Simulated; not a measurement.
# The (111) face of rock-salt LuBi (6-atom slab): surface electronic structure, part 2 of 4

Aim: the bands that angle-resolved photoemission would see on the (111) face of rock-salt LuBi (6-atom slab), and the vacuum level.

DFT, PBEsol, plane-wave PAW, default files, scalar-relativistic (the session's first sound run).

So far, work function, upper face (eV): step 3 (relaxing the atoms) 5.12.

## 4. Layer-resolved bands, DOS and potential

This is the main run. States are solved along the surface zone's path and weighed by where they lie along the normal, since photoemission sees the top layers.

The input, input.yaml:

```yaml
crystal:
  lattice:
    - [4.3868437869, 0.0, 0.0]
    - [2.1934218934, 3.7991181619, 0.0]
    - [0.0, 0.0, 22.9546073826]
  atoms:
    - { symbol: Bi, position: [0.0, 0.0, 0.6944415513] }
    - { symbol: Lu, position: [0.6666666667, 0.6666666667, 0.6132919707] }
    - { symbol: Bi, position: [0.3333333333, 0.3333333333, 0.5343456884] }
    - { symbol: Lu, position: [0.0, 0.0, 0.460989934] }
    - { symbol: Bi, position: [0.6666666667, 0.6666666667, 0.382969803] }
    - { symbol: Lu, position: [0.3333333333, 0.3333333333, 0.304949672] }
kpoints:
  mp_grid: { grid: [12, 12, 1] }
scf:
  occupations: { method: fermi_dirac, width: 0.05 }
  n_extra_bands: 12
hamiltonian:
  xc: pbesol
  pseudopotentials: { kind: paw }
output:
  forces: true
  write_potential: true
  volumetric_format: []
  dos:
    projected: true
    de: 0.05
    e_range: [-30, 12]
    method: { smearing: { sigma: 0.15, scheme: gaussian } }
  eigenstates:
    kpoints:
      - [-0.33333333, 0.33333333, 0.0]
      - [-0.36666667, 0.31666667, 0.0]
      - [-0.4, 0.3, 0.0]
      - [-0.43333333, 0.28333333, 0.0]
      - [-0.46666667, 0.26666667, 0.0]
      - [0.5, 0.25, 0.0]
      # [... 40 more points ...]
      - [-0.36666667, 0.26666667, 0.0]
      - [-0.35, 0.3, 0.0]
    e_range: [-8.0, 4.0]
    unfold:
      supercell_matrix: [[1, 0, 0], [0, 1, 0], [0, 0, 1]]
      layers:
        axis: 3
        edges: [0.130693, 0.42198, 0.42208, 0.573718, 0.573818, 0.868698]
efield:
  axis: 3
  dipole_correction: true
```

Run with:

```sh
> dft run input.yaml --threads 4 --pin off --max-ram 14336MiB --backend cpu --events-out ev --progress --plain --runs-dir out
```

Numbers of over 12 decimals in the logs are rounded to 6 here.

Log:

```text
Lu: projections on atomic orbitals take those of the free atom [Kr 4d10] 4f14 5s2 5p6 5d1 6s2, of charge +0.00 (hamiltonian.pseudopotentials.projection_atoms); the dataset's partial waves leave at most 5.1e-5 of an orbital's norm unspanned inside its sphere
[...]
Crystal: 6 atoms, lattice volume = 382.565 Å³
Basis set: ecut = 420 eV, 7499 PW (Γ), exchange–correlation on 60×60×320 points (8 copies of the dense FFT grid, shifted against one another)
Bands: 72, of which v1, the nominal top of the filled ones, is band 60 counted from 1 (59 counted from 0)
Symmetry: 6 space group operations
[...]
k-points: 19 of 144 (time reversal used)
[...]
SCF iter   1: F=—  HF=-80561.415745 eV  |F-HF|=—  |Δ(HF+E_count)|=         —  Δρ=4.26e-3  dr2=3.62e0  ethr=1.77e-3  p=-0.126 e·Å  D=-5.94e-2 V/Å  ΔV_dip=1.36 eV  dr2_dipole=2.69e0  V_vac-E_F(+/−)=5.22/3.87 eV  ⟨swp⟩=7.7  Hψ=6322  notcnv=0  defer=17
[...]
SCF iter  11: F=-80561.342560 eV  HF=-80561.342560 eV  |F-HF|=6.35e-8  |Δ(HF+E_count)|=   1.17e-8  Δρ=3.04e-6  dr2=7.78e-8  ethr=8.33e-11  p=-0.132 e·Å  D=-6.23e-2 V/Å  ΔV_dip=1.43 eV  dr2_dipole=2.57e-8  V_vac-E_F(+/−)=5.12/3.69 eV  ⟨swp⟩=21.2  Hψ=17817  notcnv=0
[...]
SCF 1 converged in 11 iterations: F = -80561.342560 eV  dr2 = 7.78e-8
[...]
efield: sawtooth ramp at fractional position 0.9497 (kept from the solve that this one continues, or follows in the run), width 0.1000; the density the first Hamiltonian is built on has a dipole p = -0.132 e·Å; the dipole correction subtracts the counter field D = -6.23e-2 V/Å, which shifts the + side's vacuum level by +1.43 eV against the − side's; the planar-averaged density in the ramp window peaks in size at 4.3e-5 e/Å³
[...]
SCF converged after 11 iterations
Free energy (F): -80561.342560 eV
[...]
Internal energy: -80561.293048 eV  (E = F + TS)
E sigma→0 (E₀):  -80561.317804 eV
Entropy (-TS):   -0.049512 eV (-8.252 meV/atom)
Fermi energy:    3.621066 eV
Dipole field:    D = -0.062488 V/Å  (p = -0.132112 e·Å, saw-weighted, corrected)
Work function:   Φ+ = 5.1215 eV   Φ− = 3.6867 eV
[...]
--- Forces (eV/Å), atoms counted from 1 ---
  atom   1  Bi     0.00000000     0.00000000    -0.00115294
  atom   2  Lu    -0.00000000     0.00000000     0.00125598
  atom   3  Bi     0.00000000     0.00000000     0.00113386
  atom   4  Lu     0.00000000     0.00000000     0.06283431
  atom   5  Bi    -0.00000000    -0.00000000    -0.47794643
  atom   6  Lu     0.00000000     0.00000000     0.41387152
  max |Σ_I F_I| component: 3.68e-6 eV/Å
--- Band table (eV; the first three rows and the last of 19) ---
  k-point 0: bands = [... 56 lower, 2.9947, 2.9947, 3.8917, 4.3844, 4.3844, 4.8817, 4.9394, 4.9394, ... 8 higher]
  k-point 1: bands = [... 56 lower, 2.9377, 3.0917, 3.6709, 4.1188, 4.3169, 4.7116, 4.8981, 4.9115, ... 8 higher]
  k-point 2: bands = [... 56 lower, 2.7798, 3.0553, 3.1920, 3.8411, 4.1384, 4.3124, 4.8673, 4.9925, ... 8 higher]
  k-point 18: bands = [... 56 lower, 1.5630, 2.2759, 2.3035, 3.2264, 3.8854, 4.2795, 4.6560, 5.2441, ... 8 higher]
```

The job ended after 73 s (4 threads of Arm Neoverse V1, shared host; peak memory 1.5 GiB).

This step gave:

```
zero of energy                                 : Fermi level
share of occupied states in no projected shell : 0.0025 of the occupied states in the window
DOS at the Fermi level                         : 5.989 states/eV/cell
```

A(k,E), total over k along the path and E. Zero: Fermi level.

Ten even steps from '0' (0.7 eV⁻¹) to '9' (12.2 eV⁻¹), each cell a mean:
```
122222223343334332233333332111
111222222233333222221100012221
111111112223332222211100011111
110000111222222211001111110011
111000011222122222111111111111
001111111111011111112222211000
001122111211111211111000111100
001100111111111111111100000100
111111111111111111112211111111
111112211211111211111111111111
121111000000000000000111122221
011110000000000000000000001100
111001110000000000111000000111
211111110000000000110000000012
011100001110001110001100001110
222221112222222222122222222222
999999999999999999999999999999
888888888888888888888888888888
222222222222222222222222222222
777777766677777666777777777777
111111111111111111111111111111
000000000000000000000000000000
```
Columns: k along the path (Å⁻¹) from 0 to 2.26; rows upwards: E (eV) from -7.7 to 2.55.

A(k,E), top over k along the path and E. Zero: Fermi level.

Ten even steps from '_' (0.1 eV⁻¹) to '@' (8.2 eV⁻¹), each cell a mean:
```
______________........................______________________
__________________............______________________________
________________________..__________________________________
____________________..........______________________________
________________..........................__________________
__________............______........................________
........::::..........________........______......::::......
__................______..______......______________......__
::............______________________........__________....::
....____....____________________________________________....
______________________________________________________..____
____________________________________________________________
____________________________________________________________
____________________________________________________________
____________________________________________________________
::::::::::::::::::::::::::::::::::::::::::::::::::::::::::::
@@@@@@@@@@@@@@@@@@@@@@@@@@@@@@@@@@@@@@@@@@@@@@@@@@@@@@@@@@@@
::::::::::::::::::::::::::::::::::::::::::::::::::::::::::::
____________________________________________________________
____________________________________________________________
____________________________________________________________
____________________________________________________________
```
Columns: k along the path (Å⁻¹) from 0 to 2.26; rows upwards: E (eV) from -7.7 to 2.55.

A(k,E), middle over k along the path and E. Zero: Fermi level.

Ten even steps from '0' (0.1 eV⁻¹) to '9' (7.5 eV⁻¹), each cell a mean:
```
111111111222122211111111111111
001111111112222111000000001100
000000000011211100000000000000
000000000011111000000000000000
000000000000000000000000000000
000000000000000000000000000000
000000000000000000000000000000
000000001000000011100000000000
000000110111111100011111110000
000111111111111111000011111000
111100000000000000000000111111
001100000000000000000000000000
110001000000000000010000000011
111111100000000000100000000011
000000000000000000000000000000
000000000011111000000111111100
444444444444444444444444444444
999999999999999999999999999999
111111111111111111111111111111
000000000000000000000000000000
000000000000000000000000000000
000000000000000000000000000000
```
Columns: k along the path (Å⁻¹) from 0 to 2.26; rows upwards: E (eV) from -7.7 to 2.55.

A(k,E), bottom over k along the path and E. Zero: Fermi level.

Ten even steps from '0' (0.2 eV⁻¹) to '9' (8.1 eV⁻¹), each cell a mean:
```
111222222222222211122333321111
111112211122222111221100112211
112211112222222222221100011111
111011111221111111001111111111
211111111111111111100011111122
111110000000000001111111111111
000000000011111100100000000000
000000000001110000000000000000
000000000011011000000000000000
000001111110001111111111100000
111010000000000000000000111111
000100000000000000000000000000
000000000000000000000000000000
110011100000000000100000000001
000000000000000000000000000000
000000000000000000000000000000
000000000000000000000000000000
000000000000000000000000000000
222222222222222222222222222222
999999999999999999999999999999
222222222222222222222222222222
000000000000000000000000000000
```
Columns: k along the path (Å⁻¹) from 0 to 2.26; rows upwards: E (eV) from -7.7 to 2.55.

Peaks of A(k,E) at the labelled points: for each region the eleven nearest the zero at most, each over 6 % of that point's highest, and the highest may be left out; weight and spread sum the levels within three half widths or 0.3 eV, so near peaks share levels. Peaks of the spectral function, the first 40 of 91 rows:

| point | weight on | E (eV) | A (1/eV) | weight near the peak | rms spread of levels (eV) |
| --- | --- | --- | --- | --- | --- |
| K | total | -2.6 | 2.64 | 3 | 0.234 |
| K | total | -2.2 | 3.228 | 3 | 0.234 |
| K | total | -1.34 | 3.651 | 2 | 0.014 |
| K | total | -0.4 | 2.136 | 1 | 0 |
| K | total | 0.28 | 2.415 | 2 | 0.197 |
| K | total | 0.66 | 2.621 | 3 | 0.315 |
| K | total | 1.02 | 2.551 | 2 | 0.188 |
| K | total | 1.76 | 3.24 | 3 | 0.255 |
| K | total | 2.24 | 2.904 | 4 | 0.364 |
| K | top | -5.16 | 11.11 | 6.972 | 0.009 |
| K | top | -2.06 | 1.356 | 0.882 | 0.211 |
| K | top | -1.34 | 2.492 | 1.454 | 0.014 |
| K | top | -0.4 | 1.63 | 0.924 | 0 |
| K | top | 2.24 | 1.023 | 0.921 | 0.241 |
| K | middle | -5.52 | 11.12 | 6.998 | 0.024 |
| K | middle | -3.44 | 1.605 | 1.34 | 0.213 |
| K | middle | -2.6 | 1.133 | 1.124 | 0.242 |
| K | middle | -2.24 | 1.074 | 1.124 | 0.242 |
| K | middle | -1.34 | 0.875 | 0.465 | 0.014 |
| K | middle | 1.62 | 1.051 | 0.765 | 0.266 |
| K | middle | 2.26 | 0.909 | 1.091 | 0.246 |
| K | bottom | -6.62 | 11.07 | 6.999 | 0.018 |
| K | bottom | -3.66 | 1.75 | 1.384 | 0.138 |
| K | bottom | -2.28 | 1.203 | 0.992 | 0.186 |
| K | bottom | 0.28 | 2.014 | 1.881 | 0.197 |
| K | bottom | 0.66 | 2.153 | 2.649 | 0.311 |
| K | bottom | 1.02 | 1.857 | 1.681 | 0.188 |
| K | bottom | 1.82 | 2.095 | 1.45 | 0.168 |
| Γ | total | -6.62 | 11.65 | 7 | 0.018 |
| Γ | total | -5.5 | 14.37 | 14 | 0.178 |
| Γ | total | -5.18 | 14.31 | 14 | 0.178 |
| Γ | total | -2.9 | 1.967 | 1 | 0 |
| Γ | total | -1.66 | 3.644 | 2 | 0 |
| Γ | total | -0.64 | 4.043 | 3 | 0.16 |
| Γ | total | 0.3 | 2.65 | 3 | 0.232 |
| Γ | total | 0.78 | 4.421 | 6 | 0.387 |
| Γ | total | 1.3 | 6.135 | 6 | 0.321 |
| Γ | total | 1.94 | 5.605 | 6 | 0.285 |
| Γ | total | 2.44 | 5.475 | 7 | 0.319 |
| Γ | top | -5.16 | 11.08 | 6.958 | 0.012 |

The DOS has structure finer than the step of the table below, so its rows give means over 1 eV, whole bins alone (the curve runs from -30.0 to 2.33 eV). Peaks (eV: height): total -22.0: 36.9, -6.6: 46.2, -5.5: 48.2, -5.2: 50.7; Lu 4f -6.6: 46.1, -5.5: 48.0, -5.2: 50.6; Bi 6p -3.6: 3.27, -1.9: 4.36, -0.5: 3.38; Lu 5d -1.8: 2.38, 0.5: 3.84, 1.2: 5.26; Bi 6s -10.8: 4.29, -9.7: 3.69.

* holds the states left over by the projection beside any projected weight of its own. The DOS by E, zero at the Fermi level; means over each step; 7 of 9 lines; values in states/eV/cell:

| E (eV) | total | Lu 4f | Bi 6p | Lu 5d | Bi 6s | Lu 6s | Lu 6p* |
| --- | --- | --- | --- | --- | --- | --- | --- |
| -29 | 3.73 | 0 | 0.0145 | 0.00334 | 0.00191 | 0.00103 | 0 |
| -28 | 4.47 | 0 | 0.0277 | 0.00482 | 0.00395 | 0.00145 | 0 |
| -27 | 9.80 | 0 | 0.0753 | 0.00971 | 0.0103 | 0.00286 | 0 |
| -26 | 0 | 0 | 0 | 0 | 0 | 0 | 0 |
| -25 | 0 | 0 | 0 | 0 | 0 | 0 | 0 |
| -24 | 0 | 0 | 0 | 0 | 0 | 0 | 0 |
| -23 | 1.24 | 5.2e-5 | 3.8e-5 | 0.00186 | 0 | 5.9e-4 | 0.00142 |
| -22 | 28.3 | 8.7e-4 | 9.3e-4 | 0.0330 | 8.3e-5 | 0.00763 | 0.0219 |
| -21 | 0.479 | 0 | 1.4e-5 | 2.8e-4 | 0 | 5.1e-5 | 1.5e-4 |
| -20 | 0 | 0 | 0 | 0 | 0 | 0 | 0 |
| -19 | 0 | 0 | 0 | 0 | 0 | 0 | 0 |
| -18 | 0 | 0 | 0 | 0 | 0 | 0 | 0 |
| -17 | 0 | 0 | 0 | 0 | 0 | 0 | 0 |
| -16 | 0 | 0 | 0 | 0 | 0 | 0 | 0 |
| -15 | 0 | 0 | 0 | 0 | 0 | 0 | 0 |
| -14 | 0 | 0 | 0 | 0 | 0 | 0 | 0 |
| -13 | 0 | 0 | 0 | 0 | 0 | 0 | 0 |
| -12 | 0.125 | 1.1e-4 | 0.00128 | 0.00202 | 0.0845 | 0.0361 | 5.9e-4 |
| -11 | 2.97 | 0.00602 | 0.0387 | 0.336 | 2.29 | 0.277 | 0.0221 |
| -10 | 2.60 | 0.00417 | 0.0286 | 0.273 | 2.20 | 0.0855 | 0.0136 |
| -9 | 0.297 | 3.9e-4 | 0.00227 | 0.0273 | 0.263 | 0.00366 | 0.00102 |
| -8 | 0 | 0 | 0 | 0 | 0 | 0 | 0 |
| -7 | 11.6 | 11.6 | 0.00505 | 0.00122 | 0.00127 | 0.00103 | 3.7e-4 |
| -6 | 10.2 | 10.2 | 0.0144 | 0.00266 | 0.00115 | 0.00310 | 9.3e-4 |
| -5 | 20.5 | 20.2 | 0.165 | 0.0578 | 0.00547 | 0.0531 | 0.00381 |
| -4 | 2.78 | 0.0217 | 1.67 | 0.517 | 0.0504 | 0.495 | 0.0329 |
| -3 | 2.99 | 0.0122 | 1.84 | 0.573 | 0.0806 | 0.441 | 0.0469 |
| -2 | 5.17 | 0.0105 | 3.22 | 1.62 | 0.0364 | 0.173 | 0.109 |
| -1 | 4.22 | 0.00709 | 2.52 | 1.40 | 0.0433 | 0.166 | 0.0793 |
| 0 | 5.23 | 0.00423 | 2.01 | 2.44 | 0.0509 | 0.482 | 0.228 |
| 1 | 4.27 | 0.00171 | 0.491 | 3.08 | 0.0328 | 0.505 | 0.153 |

Simulated valence spectra by photon energy, shown to 13 eV, since a deeper line would dwarf them at some energies; the 100 % can be that line's tail at the edge; this run's widths, added to any smearing of the DOS itself: Gaussian 0.35 eV, Lorentzian 0.1 eV plus 0.08 an eV of depth. Intensity against binding energy, zero at the Fermi level; values in % of the maximum within 13 eV:

| binding energy (eV) | 21.2 eV | 150 eV | 400 eV | 1486.7 eV | 5414.7 eV |
| --- | --- | --- | --- | --- | --- |
| -1 | 2.05 | 0.323 | 0.339 | 0.439 | 1.13 |
| 0 | 48.4 | 0.608 | 0.619 | 1.43 | 8.20 |
| 1 | 72.5 | 0.932 | 0.930 | 2.03 | 11.9 |
| 2 | 84.2 | 1.39 | 1.43 | 2.86 | 16.2 |
| 3 | 39.7 | 2.40 | 2.46 | 3.26 | 11.2 |
| 4 | 29.4 | 7.13 | 7.18 | 7.79 | 13.9 |
| 5 | 21.1 | 78.4 | 76.3 | 74.4 | 74.1 |
| 6 | 8.97 | 31.6 | 35.9 | 39.6 | 42.3 |
| 7 | 5.48 | 15.9 | 21.2 | 26.3 | 30.2 |
| 8 | 2.43 | 2.86 | 3.46 | 4.23 | 6.34 |
| 9 | 6.00 | 1.34 | 1.52 | 2.09 | 6.46 |
| 10 | 15.0 | 0.954 | 1.01 | 1.89 | 11.7 |
| 11 | 11.4 | 0.643 | 0.686 | 1.50 | 10.7 |
| 12 | - | 0.412 | 0.432 | 0.861 | 4.67 |

Maxima picked by a test of local sharpness, so broad peaks and shoulders can be missing; peaks within 0.45 eV of a curve's cut are left out. Valence peaks, by row:

| photon energy (eV) | binding energy (eV) | height (% of the maximum within 13 eV) | main shell | its share (%) |
| --- | --- | --- | --- | --- |
| 21.2 | 10.45 | 15.96 | Lu 5d | 50.34 |
| 21.2 | 6.55 | 8.734 | Lu 4f | 83.78 |
| 21.2 | 5.25 | 24.04 | Lu 4f | 83.85 |
| 21.2 | 3.55 | 37.6 | Bi 6p | 57.52 |
| 21.2 | 1.7 | 95.16 | Lu 5d | 53.34 |
| 21.2 | 0.5 | 100 | Lu 5d | 52.38 |
| 150 | 21.9 | 5.337 | Bi 5d | 98.12 |
| 150 | 6.55 | 28.01 | Lu 4f | 99.88 |
| 150 | 5.25 | 100 | Lu 4f | 99.96 |
| 400 | 6.55 | 37.09 | Lu 4f | 99.93 |
| 400 | 5.3 | 100 | Lu 4f | 99.97 |
| 1487 | 21.95 | 27.06 | Bi 5d | 98.71 |
| 1487 | 6.6 | 45.9 | Lu 4f | 99.62 |
| 1487 | 5.3 | 100 | Lu 4f | 99.8 |
| 5415 | 27.4 | 68.6 | Lu 5p | 91.2 |
| 5415 | 22 | 181.9 | Bi 5d | 98.19 |
| 5415 | 10.55 | 12.68 | Bi 6s | 73.19 |
| 5415 | 6.6 | 51.62 | Lu 4f | 97.18 |
| 5415 | 5.3 | 100 | Lu 4f | 98.28 |
| 5415 | 1.8 | 17.22 | Bi 6p | 61.69 |
| 5415 | 0.5 | 15.59 | Bi 6p | 58.23 |

The planar mean, electrostatic potential oscillates, so the rows of the table below give means over windows of 1.87 Å about each position, cut where the curve ends. Its maxima inside the range that stand out by 2 % of the span (Å: eV): 7.9: -3.80, 9.8: -3.71, 11.5: -4.45, 13.2: -3.03, 15.1: -2.34, 21.7: 5.12. Its minima: 7.0: -10.4, 8.8: -10.9, 10.6: -9.91, 12.2: -10.6, 14.1: -9.38, 15.9: -9.74.

From the Fermi level. Planar mean, electrostatic potential against z; means over each step:

| z (Å) | planar mean, electrostatic potential (eV) |
| --- | --- |
| 0.94 | 3.91 |
| 2.81 | 3.67 |
| 4.68 | 3.06 |
| 6.54 | -5.42 |
| 8.42 | -7.46 |
| 10.29 | -6.86 |
| 12.16 | -7.25 |
| 14.03 | -6.08 |
| 15.90 | -5.55 |
| 17.77 | 4.31 |
| 19.64 | 5.11 |
| 21.50 | 5.05 |

Sums over each group's atoms; left-over states aren't shared out by site. Site centres, by row:

| group | element | shell | occupied states | centre of occupied part (eV) | centre up to the window's top (eV) |
| --- | --- | --- | --- | --- | --- |
| layer 1 | Bi | 6s | 1.829 | -9.339 | -9.257 |
| layer 1 | Bi | 6p | 3.307 | -1.328 | -0.8612 |
| layer 1 | Bi | 5d | 9.994 | -21.72 | -21.71 |
| layer 2 | Lu | 6s | 0.6011 | -4.843 | -3.885 |
| layer 2 | Lu | 5p | 5.935 | -27.08 | -27.08 |
| layer 2 | Lu | 5d | 2.047 | -2.694 | -0.7753 |
| layer 2 | Lu | 4f | 13.99 | -5.158 | -5.157 |
| layer 3 | Bi | 6s | 1.629 | -10.27 | -9.943 |
| layer 3 | Bi | 6p | 3.703 | -2.723 | -2.422 |
| layer 3 | Bi | 5d | 9.985 | -22.01 | -21.99 |
| middle | Lu | 6s | 0.5059 | -6.162 | -2.176 |
| middle | Lu | 5p | 5.921 | -27.46 | -27.46 |
| middle | Lu | 5d | 2.154 | -3.278 | -0.8279 |
| middle | Lu | 4f | 13.99 | -5.513 | -5.512 |
| other layers | Bi | 6s | 1.651 | -10.56 | -9.873 |
| other layers | Bi | 6p | 3.773 | -3.063 | -2.606 |
| other layers | Bi | 5d | 9.986 | -22.35 | -22.33 |
| other layers | Lu | 6s | 0.9638 | -2.897 | -1.222 |
| other layers | Lu | 5p | 5.963 | -28.54 | -28.54 |
| other layers | Lu | 5d | 1.625 | -2.512 | 0.4944 |
| other layers | Lu | 4f | 14 | -6.619 | -6.619 |

Broadened DOS, unweighted empty DOS against E, zero at the Fermi level; read off at these points:

| E (eV) | broadened DOS, unweighted empty DOS (states/eV/cell) |
| --- | --- |
| -0.93 | 4.9e-5 |
| -0.82 | 3.6e-4 |
| -0.72 | 0.00219 |
| -0.62 | 0.0107 |
| -0.53 | 0.0428 |
| -0.42 | 0.140 |
| -0.33 | 0.378 |
| -0.23 | 0.846 |
| -0.12 | 1.59 |
| -0.03 | 2.52 |
| 0.07 | 3.45 |
| 0.17 | 4.16 |
| 0.28 | 4.56 |
| 0.38 | 4.63 |
| 0.47 | 4.43 |
| 0.57 | 4.05 |
| 0.68 | 3.59 |
| 0.78 | 3.26 |
| 0.88 | 3.23 |
| 0.97 | 3.59 |
| 1.07 | 4.24 |
| 1.18 | 4.90 |
| 1.27 | 5.35 |
| 1.38 | 5.50 |
| 1.48 | 5.47 |
| 1.57 | 5.43 |
| 1.68 | 5.53 |
| 1.77 | 5.79 |

The spectra weight each projected shell by its atomic cross section (Dirac–Hartree–Slater) and angular factor, for linear light with the analyser at 54.7° from the polarisation. Broadening, on top of any smearing of the DOS itself: a Gaussian of 0.35 eV and a Lorentzian of 0.1 eV plus 0.08 times the binding energy (full widths), Fermi edge at 77 K. Each atom is damped by exp[−depth/(λ cos θ)], θ = 0° from the normal, λ from the universal curve. Curves are cut 10 eV under the photon energy, above any shell that the free atom's threshold puts out of reach, or at the lower edge of the window: 11.2 eV at 21.2 eV, 30 eV at 150 eV, 30 eV at 400 eV, 30 eV at 1486.7 eV and 30 eV at 5414.7 eV. A star in tables and legends marks shells that hold the states left over by the projection (0.2 % of the filled ones), a stand-in for orbitals that the files don't project on. Dipole terms alone, which is rough above 3 keV; no background, satellites or final-state effects.

How the area divides among the shells (%):

| shell | 21.2 eV | 150 eV | 400 eV | 1486.7 eV | 5414.7 eV |
| --- | --- | --- | --- | --- | --- |
| Bi 6s | 5.8 | 0.3 | 0.2 | 0.7 | 2.6 |
| Bi 6p | 40.4 | 0.5 | 0.3 | 1.0 | 3.4 |
| Bi 5d | 0.0 | 9.4 | 5.5 | 29.3 | 53.2 |
| Lu 5p | 0.0 | 2.1 | 1.9 | 7.4 | 22.4 |
| Lu 5d | 44.9 | 0.1 | 0.2 | 1.0 | 1.4 |
| Lu 4f | 8.7 | 87.5 | 91.8 | 60.6 | 16.8 |

Cross sections used, in Mb an electron:

| shell | 21.2 eV | 150 eV | 400 eV | 1486.7 eV | 5414.7 eV |
| --- | --- | --- | --- | --- | --- |
| Bi 6s | 0.44 | 0.011 | 0.0038 | 5.5e-4 | 6.3e-5 |
| Bi 6p | 1.4 | 0.0081 | 0.0021 | 3.6e-4 | 3.9e-5 |
| Bi 5d | - | 0.062 | 0.015 | 0.0041 | 2.3e-4 |
| Lu 5p | - | 0.035 | 0.012 | 0.0022 | 1.9e-4 |
| Lu 5d | 3.4 | 0.0051 | 0.0039 | 7.5e-4 | 3.0e-5 |
| Lu 4f | 0.092 | 0.52 | 0.20 | 0.0063 | 5.2e-5 |

(Continued in part 3 of 4.)

[Logs are printed without paths, hosts, clocks, repeated set-up lines and the standing remarks that a program may print on its own settings, such as how far it seeks lower states.]

[Hosts, paths, dates, database ids (printed as entryN), source tags and the programs' standing remarks are cut or masked in the printed files.]

[Maps of the electrostatic potential energy from the program leave out the sawtooth potential of an applied field or a dipole correction, so their vacuum need not be flat; work functions include it.]
